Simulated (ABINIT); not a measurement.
# A GW chain in ABINIT: Ag2S (P2_1/c), part 3 of 3

Wanted: ground state, empty states, screening and self-energy for Ag2S (P2_1/c).

ABINIT 10.8.3; LDA and many-body steps on it, plane waves. Known limits of the many-body steps: not at the basis limit; mesh may overstate the screening; d shell near the gap, gap tends to lie low; no spin-orbit coupling; coarse k mesh.

So far. Step 4 (Empty states on the mesh, 2×2×2 mesh, 501 bands): On this mesh the gap is 0.599 eV. Step 5 (Screening, 2×2×2 mesh, 457 bands, screening to 176.9 eV): Local fields lower ε∞ by 6 %. On a Γ-centred mesh this coarse the value itself is usually too large, while a short band sum pulls it down.

### Step 6. Self-energy, 2×2×2 mesh, 457 bands, screening to 176.9 eV

The self-energy is evaluated for the states that the input lists, and the levels follow from it, in one-shot runs by the linearised quasiparticle equation.

This step: G0W0 on LDA, plane waves, norm-conserving pseudopotentials.

run.abi

```
acell 3*1.0 Angstrom
rprim 
  4.231000000000 0.000000000000 0.000000000000
  0.000000000000 6.930000000000 -0.000000000000
  -2.930223643900 -0.000000000000 7.755264427900
ntypat 2
znucl 47 16
natom 12
typat 1 1 1 1 1 1 1 1 2 2 2 2
xred 
  0.456200000000 0.983100000000 0.692500000000
  0.543800000000 0.483100000000 0.807500000000
  0.543800000000 0.016900000000 0.307500000000
  0.456200000000 0.516900000000 0.192500000000
  0.853500000000 0.678700000000 0.563800000000
  0.146500000000 0.178700000000 0.936200000000
  0.146500000000 0.321300000000 0.436200000000
  0.853500000000 0.821300000000 0.063800000000
  0.238800000000 0.762000000000 0.869400000000
  0.761200000000 0.262000000000 0.630600000000
  0.761200000000 0.238000000000 0.130600000000
  0.238800000000 0.738000000000 0.369400000000
pp_dirpath "pseudos"
pseudos "Ag.upf, S.upf"
ecut 39
ngkpt 2 2 2
nshiftk 1
shiftk 0 0 0
kptopt 1
chksymbreak 0
istwfk *1
occopt 1
irdwfk 1
optdriver 4
nband 457
gwcalctyp 0
ecutsigx 39
symsigma 1
nkptgw 1
kptgw 
  0.0000000000 0.0000000000 0.0000000000
bdgw 
  87 90
ecuteps 6.5
irdscr 1
ppmodel 1
indata_prefix "in"
outdata_prefix "out"
tmpdata_prefix "tmp"
gwmem 10
```

Launch:

```bash
OMP_NUM_THREADS=1 mpirun -n 16 abinit run.abi > log
```

Numbers of over 12 decimals in the logs are rounded to 6 here.

The log of the run:

```text
.Version 10.8.3 of ABINIT. v10.8.2 released Aug 2026.

 Symmetries : space group P2_1/c (# 14); Bravais mP (primitive monocl.)
[... echo of the input left out ...]
== DATASET  1 ==================================================================
-   mpi_nproc: 16, omp_nthreads: 1 (-1 if OMP is not activated)

--- !DatasetInfo
iteration_state: {dtset: 1, }
dimensions: {natom: 12, nkpt: 8, mband: 457, nsppol: 1, nspinor: 1, nspden: 1, mpw: 17888, }
cutoff_energies: {ecut:  39.0, pawecutdg:  -1.0, }
electrons: {nelect:   1.76000000E+02, charge:   0.00000000E+00, occopt:   1.00000000E+00, tsmear:   1.00000000E-02, }

 SIGMA: Calculation of the GW corrections

 Based on a program developped by R.W. Godby, V. Olevano, G. Onida, and L. Reining.
 Incorporated in ABINIT by V. Olevano, G.-M. Rignanese, and M. Torrent.
.Using double precision arithmetic ; gwpc =  8

[... cell and pseudopotentials left out ...]
--------------------------------------------------------------------------------

 ==== K-mesh for the wavefunctions ====
 Number of points in the irreducible wedge :     8
[... list of points left out ...]
 Together with  4 symmetry operations and time-reversal symmetry
 yields     8 points in the full Brillouin Zone.

 ==== Q-mesh for screening function ====
 Number of points in the irreducible wedge :     8
[... list of points left out ...]
 Together with  4 symmetry operations and time-reversal symmetry
 yields     8 points in the full Brillouin Zone.

 vcoul_init : cutoff-mode = AUXILIARY_FUNCTION
 q-points for optical limit:   1
     1)      0.000010    0.000020    0.000030
 setmesh: FFT mesh size selected  =    48x   80x   90
          total number of points  =       345600

 Number of electrons calculated from density =  176.0000; Expected =  176.0000
 average of density, n =  0.114695
 r_s =    1.2768
 omega_plasma =   32.6683 [eV]

 === KS Band Gaps ===
  >>>> For spin  1
   Minimum direct gap =   0.5989 [eV], located at k-point      :   0.0000  0.0000  0.0000
   Fundamental gap    =   0.5989 [eV], Top of valence bands at :   0.0000  0.0000  0.0000
                                       Bottom of conduction at :   0.0000  0.0000  0.0000
 SIGMA fundamental parameters:
 PLASMON POLE MODEL  1
 number of plane-waves for SigmaX                17831
 number of plane-waves for SigmaC and W           1235
 number of plane-waves for wavefunctions         17831
 number of bands                                   457
 number of independent spin polarizations            1
 number of spinorial components                      1
 number of k-points in IBZ                           8
 number of q-points in IBZ                           8
 number of symmetry operations                       4
 number of k-points in BZ                            8
 number of q-points in BZ                            8
 number of frequencies for dSigma/dE                 9
 frequency step for dSigma/dE [eV]                0.25
 number of omega for Sigma on real axis              0
 max omega for Sigma on real axis  [eV]           0.00
 zcut for avoiding poles [eV]                     0.10

 EPSILON^-1 parameters (SCR file):
 dimension of the eps^-1 matrix on file           1235
 dimension of the eps^-1 matrix used              1235
 number of plane-waves for wavefunctions         17831
 number of bands                                   457
 number of q-points in IBZ                           8
 number of frequencies                               2
 number of real frequencies                          1
 number of imag frequencies                          1

 matrix elements of self-energy operator (all in [eV])

 Perturbative Calculation

--- !SelfEnergy_ee
iteration_state: {dtset: 1, }
kpoint     : [   0.000,    0.000,    0.000, ]
spin       : 1
KS_gap     :    0.599
QP_gap     :    0.958
Delta_QP_KS:    0.359
data: !SigmaeeData |
     Band     E0 <VxcDFT>   SigX SigC(E0)      Z dSigC/dE  Sig(E)    E-E0       E
       87   7.115 -19.201 -22.420   3.213   0.792  -0.262 -19.205  -0.004   7.111
       88   7.206 -18.795 -21.350   2.623   0.795  -0.259 -18.741   0.054   7.260
       89   7.805 -18.430 -16.909  -1.004   0.800  -0.251 -18.017   0.413   8.218
       90   8.089 -13.330  -9.422  -3.155   0.818  -0.222 -12.714   0.616   8.705

== END DATASET(S) ==============================================================
================================================================================

 -outvars: echo values of variables after computation  --------
           etotal      0.0000000000E+00
            nband         457
             nkpt           8
          spgroup          14
 [... the other variables as echoed above ...]

 Calculation completed.
```

It took 73 s on 16 MPI ranks of Arm Neoverse V1, shared host; peak memory 15 GiB; 20 min of CPU time.

This step gave:

| Property | Result |
| --- | --- |
| G0W0 gap on the points computed | 0.9580 eV |
| starting gap on the mesh | 0.5989 eV |
| k of the valence top | 0, 0, 0 |
| k of the conduction bottom | 0, 0, 0 |
| Z at the valence top | 0.795 |
| Z at the conduction bottom | 0.8 |
| least direct G0W0 gap on the computed points | 0.9580 eV |

The gap on the mesh goes from 0.60 eV to 0.96 eV, a correction of +0.36 eV.

Limits: finite bands, cutoff and mesh; d shell near the gap, gap tends to lie low; no spin-orbit coupling; coarse k mesh. v1 is the top filled band, c1 the lowest empty one. The levels before and after the correction (eV, zero at the valence-band top of each column):

```csv
,conduction bottom,valence top
Kohn-Sham,0.60,0.00
G0W0,0.96,0.00
```

```csv
,level,energy (eV)
Kohn-Sham,Γ v2,-0.091
Kohn-Sham,Γ v1,0.000
Kohn-Sham,Γ c1,0.599
Kohn-Sham,Γ c2,0.884
G0W0,Γ v2,-0.149
G0W0,Γ v1,0.000
G0W0,Γ c1,0.958
G0W0,Γ c2,1.445
```

### Step 7. Where the time went

Times are wall times on the hardware named with each run, good to a factor of about two.

```csv
step,time,share,memory (GiB)
ground state,5.3 min,12 %,2.6
bands along the symmetry lines,2.7 min,6 %,2.6
empty states on the mesh,9.4 min,21 %,2.3
screening,27 min,59 %,9.9
self-energy,73 s,3 %,15
```

### Step 8. Results

- LDA gap: 0.57 eV, indirect (only 25 meV under the direct gap)
- G0W0 gap on the mesh: 0.96 eV
- G0W0 gap over the zone (rigid shift): 0.93 eV
- GW settings: 2×2×2 mesh, 457 bands, screening to 176.9 eV, Godby-Needs plasmon pole
- known limits: not at the basis limit; mesh may overstate the screening; d shell near the gap, gap tends to lie low; no spin-orbit coupling; coarse k mesh

What this shows: G0W0 moves the gap on the mesh from 0.60 eV to 0.96 eV (+0.36 eV), with Z of 0.80 and 0.80 at the edges. The mesh misses the band edges by 0.03 eV in all; a rigid shift gives 0.93 eV for the zone. Local fields lower the RPA ε∞ on this mesh from 32.51 to 30.56; a Γ-centred mesh this coarse tends to raise both, most where the direct gap is narrow, while a short band sum lowers them. Only 1 of the mesh's irreducible points was corrected, so a valley elsewhere could overtake. The dearest step here is «screening». Bands and cutoff are finite, so the gap is not at the basis limit. The miss can reach some tenths of an eV and take either sign; the mesh is an error of its own. In the G0W0 run levels were corrected at 1 k point alone, so a gap called «on the mesh» is the least over those, and an edge elsewhere would be missed. The 2×2×2 mesh is coarse for this cell, which bears on the long-range parts of exchange and screening. The RPA ε∞ on this mesh reaches over 25; with a narrow direct gap a coarse mesh can overstate it, and the correction is then too small. A d shell, filled or nearly so, lies near the gap. One-shot GW converges very slowly in bands there, not always from below, and on a semilocal start the gap tends to come out low; starts rich in exact exchange can overshoot instead. The many-body steps are scalar-relativistic: spin-orbit coupling is not in them.

[Paths, hosts, dates, memory and timing lines, banners, echoed tables and standing remarks are left out of the program output.]

[Logs are printed without paths, hosts, clocks, repeated set-up lines and the standing remarks that a program may print on its own settings, such as how far it seeks lower states.]

[Runs of the session that timed out or met a known fault of the program may be left out.]

[Hosts, paths, dates, database ids (printed as entryN), source tags and the programs' standing remarks are cut or masked in the printed files.]

[G0W0 gaps are taken among the corrected bands and points alone; a level outside them can change the order at an edge.]

[Where the unnamed code stands beside ABINIT at settings called matched, ABINIT's density can come from a denser mesh and the files from another edition; pairs whose starting gaps differed by over 0.03 eV were left out, so agreement reads better than it is.]
